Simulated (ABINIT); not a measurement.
# Quasiparticle gap of PtSeS (P3m1) in ABINIT

How does a plane-wave GW calculation on PtSeS (P3m1) run from the first input to the gap?

Program: ABINIT 10.8.3. Level of theory: LDA and many-body steps on it, plane waves. Results are calculated unless marked as measured.

Most raw output is cut from this account.

### 1. The starting structure

Symmetry: P3m1, No. 156, trigonal system. Conventional cell: a = 3.682 Å, b = 3.682 Å, c = 5.426 Å, α = 90.00°, β = 90.00°, γ = 120.00°. Nearest to Pt lie 3 S at 2.44 Å and 3 Se at 2.51 Å. Nearest to Se lie 3 Pt at 2.51 Å. Nearest to S lie 3 Pt at 2.44 Å. Farther neighbours and most contacts between anions are not listed.

The cell and positions are those that the Materials Project relaxed with its own functionals (PBE, PBE+U or r2SCAN), kept fixed. Spin-orbit coupling is left out unless a step names it.

### 2. Ground state

This step: ABINIT 10.8.3; DFT, LDA, plane waves, norm-conserving pseudopotentials.

The ground-state density comes first.

run.abi

```
acell 3*1.0 Angstrom
rprim 
  3.682483399834 -0.000000000008 0.000000000000
  -1.841241699910 3.189124173275 0.000000000000
  0.000000000000 0.000000000000 5.426380000000
ntypat 3
znucl 78 34 16
natom 3
typat 1 2 3
xred 
  0.333333333333 0.666666666667 0.008069000000
  -0.000000000000 0.000000000000 0.761670000000
  0.666666666667 0.333333333333 0.230261000000
pp_dirpath "pseudos"
pseudos "Pt.upf, Se.upf, S.upf"
ecut 48
ngkpt 6 6 4
nshiftk 1
shiftk 0 0 0
kptopt 1
chksymbreak 0
nband 29
occopt 1
tolvrs 1e-10
nstep 60
prtwf 0
optforces 0
optstress 0
indata_prefix "in"
outdata_prefix "out"
tmpdata_prefix "tmp"
```

The run is started by

```bash
OMP_NUM_THREADS=1 mpirun -n 4 abinit run.abi > log
```

Wall time 1.7 min (4 MPI ranks of Intel Xeon Platinum 8259CL at 2.50GHz (Skylake/Cascade Lake), shared host); peak memory 0.46 GiB.

This step gave:

| Quantity | Value |
| --- | --- |
| total energy | -13150.3078 eV |
| gap | 0.3883 eV |
| k of the valence top | 0, 0, 0 |
| k of the conduction bottom | 0.3333, 0.3333, 0 |
| least direct gap | 1.145 eV |

The gap is indirect, with the least direct gap 0.76 eV higher.

### 3. Bands along the symmetry lines

The cheap functional maps the bands first; the places of the edges decide which points the dearer methods must see.

run.abi

```
acell 3*1.0 Angstrom
rprim 
  3.682483399834 -0.000000000008 0.000000000000
  -1.841241699910 3.189124173275 0.000000000000
  0.000000000000 0.000000000000 5.426380000000
ntypat 3
znucl 78 34 16
natom 3
typat 1 2 3
xred 
  0.333333333333 0.666666666667 0.008069000000
  -0.000000000000 0.000000000000 0.761670000000
  0.666666666667 0.333333333333 0.230261000000
pp_dirpath "pseudos"
pseudos "Pt.upf, Se.upf, S.upf"
ecut 48
iscf -2
irdden 1
kptopt 0
nkpt 75
kpt 
  0.00000000 0.00000000 0.00000000
  0.06250000 0.00000000 0.00000000
  0.12500000 0.00000000 0.00000000
  0.18750000 0.00000000 0.00000000
  0.25000000 0.00000000 0.00000000
  0.31250000 0.00000000 0.00000000
  0.37500000 0.00000000 0.00000000
  0.43750000 0.00000000 0.00000000
  0.50000000 0.00000000 0.00000000
  0.47916667 0.04166667 0.00000000
  0.45833333 0.08333333 0.00000000
  0.43750000 0.12500000 0.00000000
  0.41666666 0.16666666 0.00000000
  0.39583333 0.20833333 0.00000000
  0.37500000 0.25000000 0.00000000
  0.35416666 0.29166666 0.00000000
  0.33333333 0.33333333 0.00000000
  0.29166666 0.29166666 0.00000000
  0.25000000 0.25000000 0.00000000
  0.20833333 0.20833333 0.00000000
  0.16666666 0.16666666 0.00000000
  0.12500000 0.12500000 0.00000000
  0.08333333 0.08333333 0.00000000
  0.04166667 0.04166667 0.00000000
  0.00000000 0.00000000 0.00000000
  0.00000000 0.00000000 0.06250000
  0.00000000 0.00000000 0.12500000
  0.00000000 0.00000000 0.18750000
  0.00000000 0.00000000 0.25000000
  0.00000000 0.00000000 0.31250000
  0.00000000 0.00000000 0.37500000
  0.00000000 0.00000000 0.43750000
  0.00000000 0.00000000 0.50000000
  0.06250000 0.00000000 0.50000000
  0.12500000 0.00000000 0.50000000
  0.18750000 0.00000000 0.50000000
  0.25000000 0.00000000 0.50000000
  0.31250000 0.00000000 0.50000000
  0.37500000 0.00000000 0.50000000
  0.43750000 0.00000000 0.50000000
  0.50000000 0.00000000 0.50000000
  0.47916667 0.04166667 0.50000000
  0.45833333 0.08333333 0.50000000
  0.43750000 0.12500000 0.50000000
  0.41666666 0.16666666 0.50000000
  0.39583333 0.20833333 0.50000000
  0.37500000 0.25000000 0.50000000
  0.35416666 0.29166666 0.50000000
  0.33333333 0.33333333 0.50000000
  0.29166666 0.29166666 0.50000000
  0.25000000 0.25000000 0.50000000
  0.20833333 0.20833333 0.50000000
  0.16666666 0.16666666 0.50000000
  0.12500000 0.12500000 0.50000000
  0.08333333 0.08333333 0.50000000
  0.04166667 0.04166667 0.50000000
  0.00000000 0.00000000 0.50000000
  0.50000000 0.00000000 0.50000000
  0.50000000 0.00000000 0.43750000
  0.50000000 0.00000000 0.37500000
  0.50000000 0.00000000 0.31250000
  0.50000000 0.00000000 0.25000000
  0.50000000 0.00000000 0.18750000
  0.50000000 0.00000000 0.12500000
  0.50000000 0.00000000 0.06250000
  0.50000000 0.00000000 0.00000000
  0.33333333 0.33333333 0.50000000
  0.33333333 0.33333333 0.43750000
  0.33333333 0.33333333 0.37500000
  0.33333333 0.33333333 0.31250000
  0.33333333 0.33333333 0.25000000
  0.33333333 0.33333333 0.18750000
  0.33333333 0.33333333 0.12500000
  0.33333333 0.33333333 0.06250000
  0.33333333 0.33333333 0.00000000
istwfk *1
nband 31
nbdbuf 2
tolwfr 1e-08
nstep 40
prtwf 0
prtvol 0
indata_prefix "in"
outdata_prefix "out"
tmpdata_prefix "tmp"
```

Run time: 2.1 min. Hardware: 4 MPI ranks; peak memory 0.58 GiB.

This step gave:

| Property | Result |
| --- | --- |
| gap | 0.3791 eV |
| k of the valence top | 0.0417, 0.0417, 0 |
| k of the conduction bottom | 0.3333, 0.3333, 0 |
| least direct gap | 1.148 eV |

The gap is 0.379 eV, −0.009 eV from the run before at this level.

Electronic bands along the path, in eV, zero at the top of the highest filled band:

```
    point  band 21  band 22  band 23  band 24  band 25  band 26  band 27  band 28
        Γ    -2.07    -0.86    -0.86    -0.01     1.97     1.97     4.15     4.54
  halfway    -2.93    -1.56    -1.28    -0.89     1.26     1.91     5.16     6.50
        M    -3.00    -2.80    -2.80    -2.46     1.23     2.27     4.77     5.94
  halfway    -3.12    -2.81    -2.26    -1.38     0.94     1.25     4.81     7.11
        K    -3.28    -2.54    -1.54    -1.32     0.38     0.68     4.64     7.78
  halfway    -2.94    -1.89    -1.68    -0.34     0.95     1.63     5.54     6.96
        Γ    -2.07    -0.86    -0.86    -0.01     1.97     1.97     4.15     4.54
  halfway    -2.17    -0.96    -0.96    -0.79     2.17     2.17     4.66     5.23
        A    -2.46    -1.38    -1.05    -1.05     2.37     2.37     5.08     6.09
  halfway    -2.85    -1.37    -1.12    -0.91     0.71     1.61     4.90     6.46
        L    -2.97    -2.66    -2.51    -1.40     1.59     1.77     4.37     5.14
  halfway    -3.12    -2.93    -1.93    -1.66     1.42     1.98     5.10     6.11
        H    -3.49    -3.07    -1.95    -1.78     1.53     2.01     6.22     7.22
  halfway    -2.85    -1.40    -1.34    -1.03     0.68     1.40     5.56     6.72
        A    -2.46    -1.38    -1.05    -1.05     2.37     2.37     5.08     6.09
jump to L    -2.97    -2.66    -2.51    -1.40     1.59     1.77     4.37     5.14
  halfway    -2.98    -2.68    -2.67    -1.97     1.64     1.92     4.17     5.63
        M    -3.00    -2.80    -2.80    -2.46     1.23     2.27     4.77     5.94
jump to H    -3.49    -3.07    -1.95    -1.78     1.53     2.01     6.22     7.22
  halfway    -3.33    -2.86    -1.78    -1.59     0.96     1.33     5.37     7.76
        K    -3.28    -2.54    -1.54    -1.32     0.38     0.68     4.64     7.78
```

### 4. Empty states on the mesh, 3×3×2 mesh, 72 bands

The sums over transitions need many empty states on a uniform mesh; this step solves for them.

run.abi

```
acell 3*1.0 Angstrom
rprim 
  3.682483399834 -0.000000000008 0.000000000000
  -1.841241699910 3.189124173275 0.000000000000
  0.000000000000 0.000000000000 5.426380000000
ntypat 3
znucl 78 34 16
natom 3
typat 1 2 3
xred 
  0.333333333333 0.666666666667 0.008069000000
  -0.000000000000 0.000000000000 0.761670000000
  0.666666666667 0.333333333333 0.230261000000
pp_dirpath "pseudos"
pseudos "Pt.upf, Se.upf, S.upf"
ecut 48
ngkpt 3 3 2
nshiftk 1
shiftk 0 0 0
kptopt 1
chksymbreak 0
iscf -2
irdden 1
istwfk *1
nband 72
nbdbuf 6
tolwfr 1e-09
nstep 60
prtvol 0
indata_prefix "in"
outdata_prefix "out"
tmpdata_prefix "tmp"
```

The job ended after 45 s (4 MPI ranks; peak memory 0.38 GiB; 3 min of CPU time).

This step gave:

* gap: 0.3883 eV
* k of the valence top: 0, 0, 0
* k of the conduction bottom: 0.3333, 0.3333, 0
* least direct gap: 1.697 eV
* k points computed: 6
* lowest point of the top converged band, above the valence top: 35.50 eV

On this mesh the gap is 0.388 eV.

### 5. Screening, 3×3×2 mesh, 66 bands, screening to 106.1 eV

The RPA dielectric matrix is built and inverted for each q.

This step: RPA screening on LDA, plane waves, norm-conserving pseudopotentials.

Changes to run.abi since step 4:

```diff
@@ -21,10 +21,11 @@
 chksymbreak 0
-iscf -2
-irdden 1
 istwfk *1
-nband 72
-nbdbuf 6
-tolwfr 1e-09
-nstep 60
-prtvol 0
+occopt 1
+irdwfk 1
+optdriver 3
+nband 66
+ecuteps 3.9
+inclvkb 2
+awtr 1
+symchi 1
 indata_prefix "in"
```

The job ended after 21 s (4 MPI ranks; peak memory 0.96 GiB; 81 s of CPU time).

This step gave:

| Quantity | Value |
| --- | --- |
| ε∞ with local fields, on this mesh, along the program's q direction | 12.83 |
| the same without local fields | 15.62 |
| plasma frequency | 32.23 eV |
| plane waves in the screening matrix | 159 |

Local fields lower ε∞ by 18 %. On a Γ-centred mesh this coarse the value itself is usually too large, while a short band sum pulls it down.

### 6. Self-energy, 3×3×2 mesh, 66 bands, screening to 106.1 eV

The self-energy is evaluated for the states that the input lists, and the levels follow from it, in one-shot runs by the linearised quasiparticle equation.

This step: G0W0 on LDA, plane waves, norm-conserving pseudopotentials.

Changes to run.abi since step 5:

```diff
@@ -24,8 +24,17 @@
 irdwfk 1
-optdriver 3
+optdriver 4
 nband 66
+gwcalctyp 0
+ecutsigx 48
+symsigma 1
+nkptgw 2
+kptgw 
+  0.0000000000 0.0000000000 0.0000000000
+  0.3333333333 0.3333333333 0.0000000000
+bdgw 
+  22 26
+  23 26
 ecuteps 3.9
-inclvkb 2
-awtr 1
-symchi 1
+irdscr 1
+ppmodel 1
 indata_prefix "in"
```

Wall time 7.7 s (4 MPI ranks); peak memory 0.68 GiB.

This step gave:

```
G0W0 gap on the points computed              : 1.163 eV
starting gap on the mesh                     : 0.3883 eV
k of the valence top                         : 0, 0, 0
k of the conduction bottom                   : 0.3333, 0.3333, 0
Z at the valence top                         : 0.786
Z at the conduction bottom                   : 0.795
least direct G0W0 gap on the computed points : 2.420 eV
```

The gap on the mesh goes from 0.39 eV to 1.16 eV, a correction of +0.77 eV.

Limits: finite bands, cutoff and mesh; no spin polarisation; d states lean on the start; no spin-orbit coupling; coarse k mesh. v1 is the top filled band, c1 the lowest empty one. The levels before and after the correction (eV, zero at the valence-band top of each column):

```
           conduction bottom  valence top
Kohn-Sham               0.39         0.00
     G0W0               1.16         0.00
```

```
                        level  energy (eV)
Kohn-Sham             Γ v3-v2       -0.851
Kohn-Sham                Γ v1        0.000
Kohn-Sham             Γ c1-c2        1.982
Kohn-Sham  (0.333 0.333 0) v2       -1.535
Kohn-Sham  (0.333 0.333 0) v1       -1.309
Kohn-Sham  (0.333 0.333 0) c1        0.388
Kohn-Sham  (0.333 0.333 0) c2        0.692
     G0W0             Γ v3-v2       -0.928
     G0W0                Γ v1        0.000
     G0W0             Γ c1-c2        2.813
     G0W0  (0.333 0.333 0) v2       -1.367
     G0W0  (0.333 0.333 0) v1       -1.257
     G0W0  (0.333 0.333 0) c1        1.163
     G0W0  (0.333 0.333 0) c2        1.452
```

### 7. Where the time went

Times are wall times on 4 MPI ranks of Intel Xeon Platinum 8259CL at 2.50GHz (Skylake/Cascade Lake), shared host, good to a factor of about two.

```
                          step     time  share  memory (GiB)
                  ground state  1.7 min   33 %          0.46
bands along the symmetry lines  2.1 min   42 %          0.58
      empty states on the mesh     45 s   15 %          0.38
                     screening     21 s    7 %          0.96
                   self-energy    7.7 s    3 %          0.68
```

### 8. Summary of results

| Item | Value |
| --- | --- |
| LDA gap | 0.38 eV, indirect |
| G0W0 gap on the mesh | 1.16 eV |
| GW settings | 3×3×2 mesh, 66 bands, screening to 106.1 eV, Godby-Needs plasmon pole |
| known limits | not at the basis limit; no spin polarisation; d states lean on the start; no spin-orbit coupling; coarse k mesh |

**Reading.** G0W0 moves the gap on the mesh from 0.39 eV to 1.16 eV (+0.77 eV), with Z of 0.79 and 0.80 at the edges. Local fields lower the RPA ε∞ on this mesh from 15.62 to 12.83; a Γ-centred mesh this coarse tends to raise both, most where the direct gap is narrow, while a short band sum lowers them. Only 2 of the mesh's irreducible points were corrected, so a valley elsewhere could overtake. Bands and cutoff are finite, so the gap is not at the basis limit. The miss can reach some tenths of an eV and take either sign; the mesh is an error of its own. In the G0W0 run levels were corrected at 2 k points alone, so a gap called «on the mesh» is the least over those, and an edge elsewhere would be missed. The 3×3×2 mesh is coarse for this cell, which bears on the long-range parts of exchange and screening. The runs have no spin polarisation. For a closed low-spin shell that is the natural state; where a d or f shell is open it is a constraint, and the gap is then not the crystal's own. With d states at the gap, one-shot GW leans hard on its start. The many-body steps are scalar-relativistic: spin-orbit coupling is not in them.

[Paths, hosts, dates, memory and timing lines, banners, echoed tables and standing remarks are left out of the program output.]

[Logs are printed without paths, hosts, clocks, repeated set-up lines and the standing remarks that a program may print on its own settings, such as how far it seeks lower states.]

[Runs of the session that timed out or met a known fault of the program may be left out.]

[Hosts, paths, dates, database ids (printed as entryN), source tags and the programs' standing remarks are cut or masked in the printed files.]

[G0W0 gaps are taken among the corrected bands and points alone; a level outside them can change the order at an edge.]

[Where the unnamed code stands beside ABINIT at settings called matched, ABINIT's density can come from a denser mesh and the files from another edition; pairs whose starting gaps differed by over 0.03 eV were left out, so agreement reads better than it is.]
